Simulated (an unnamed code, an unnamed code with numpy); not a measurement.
# Calculated records

```
AgBr: band edges, effective masses and transport
1.0
     0.00000    2.79173    2.79173
     2.79173    0.00000    2.79173
     2.79173    2.79173    0.00000
Ag Br
1 1
Direct
  0.00000 0.00000 0.00000
  0.50000 0.50000 0.50000
# method: DFT LDA, scalar-relativistic, plane waves, norm-conserving pseudopotentials
# program: the unnamed code and the unnamed code with numpy post-processing
# settings of one run: cutoff 1170.09 eV, 10×10×10 k-mesh, fixed occupations, PAW set nc
# cost: 5 runs, 2 min in all on 4 threads of Intel Xeon at 2.50GHz (Skylake/Cascade Lake), shared host (the runs of this entry)
# notes: The database entry behind the starting cell differs from later determinations by our own check (about 0.6 % short of the room-temperature cell). Semilocal functionals usually give gaps that are too small, and light masses that are too light along with them. Spin–orbit coupling is left out, which can shift and split bands of the heavier elements.
# gap: 0.380 eV, indirect
# valence-band maximum: L
# conduction-band minimum: Γ
# electron masses (mₑ): 0.174, 0.174, 0.174
# hole valleys: 4
# hole masses along [100], from the top branch down (mₑ): 3.67, 0.24
# hole masses along [111], from the top branch down (mₑ): 0.505, 0.319
# Seebeck coefficient at 300 K, p-type 1e19 cm⁻³ (x, y, z): 494, 494, 494 µV/K
```

[Launcher and loader lines and one remark on files are left out of these logs.]

[Logs are printed without paths, hosts, clocks, repeated set-up lines and the standing remarks that a program may print on its own settings, such as how far it seeks lower states.]

[Hosts, paths, dates, database ids (printed as entryN), source tags and the programs' standing remarks are cut or masked in the printed files.]
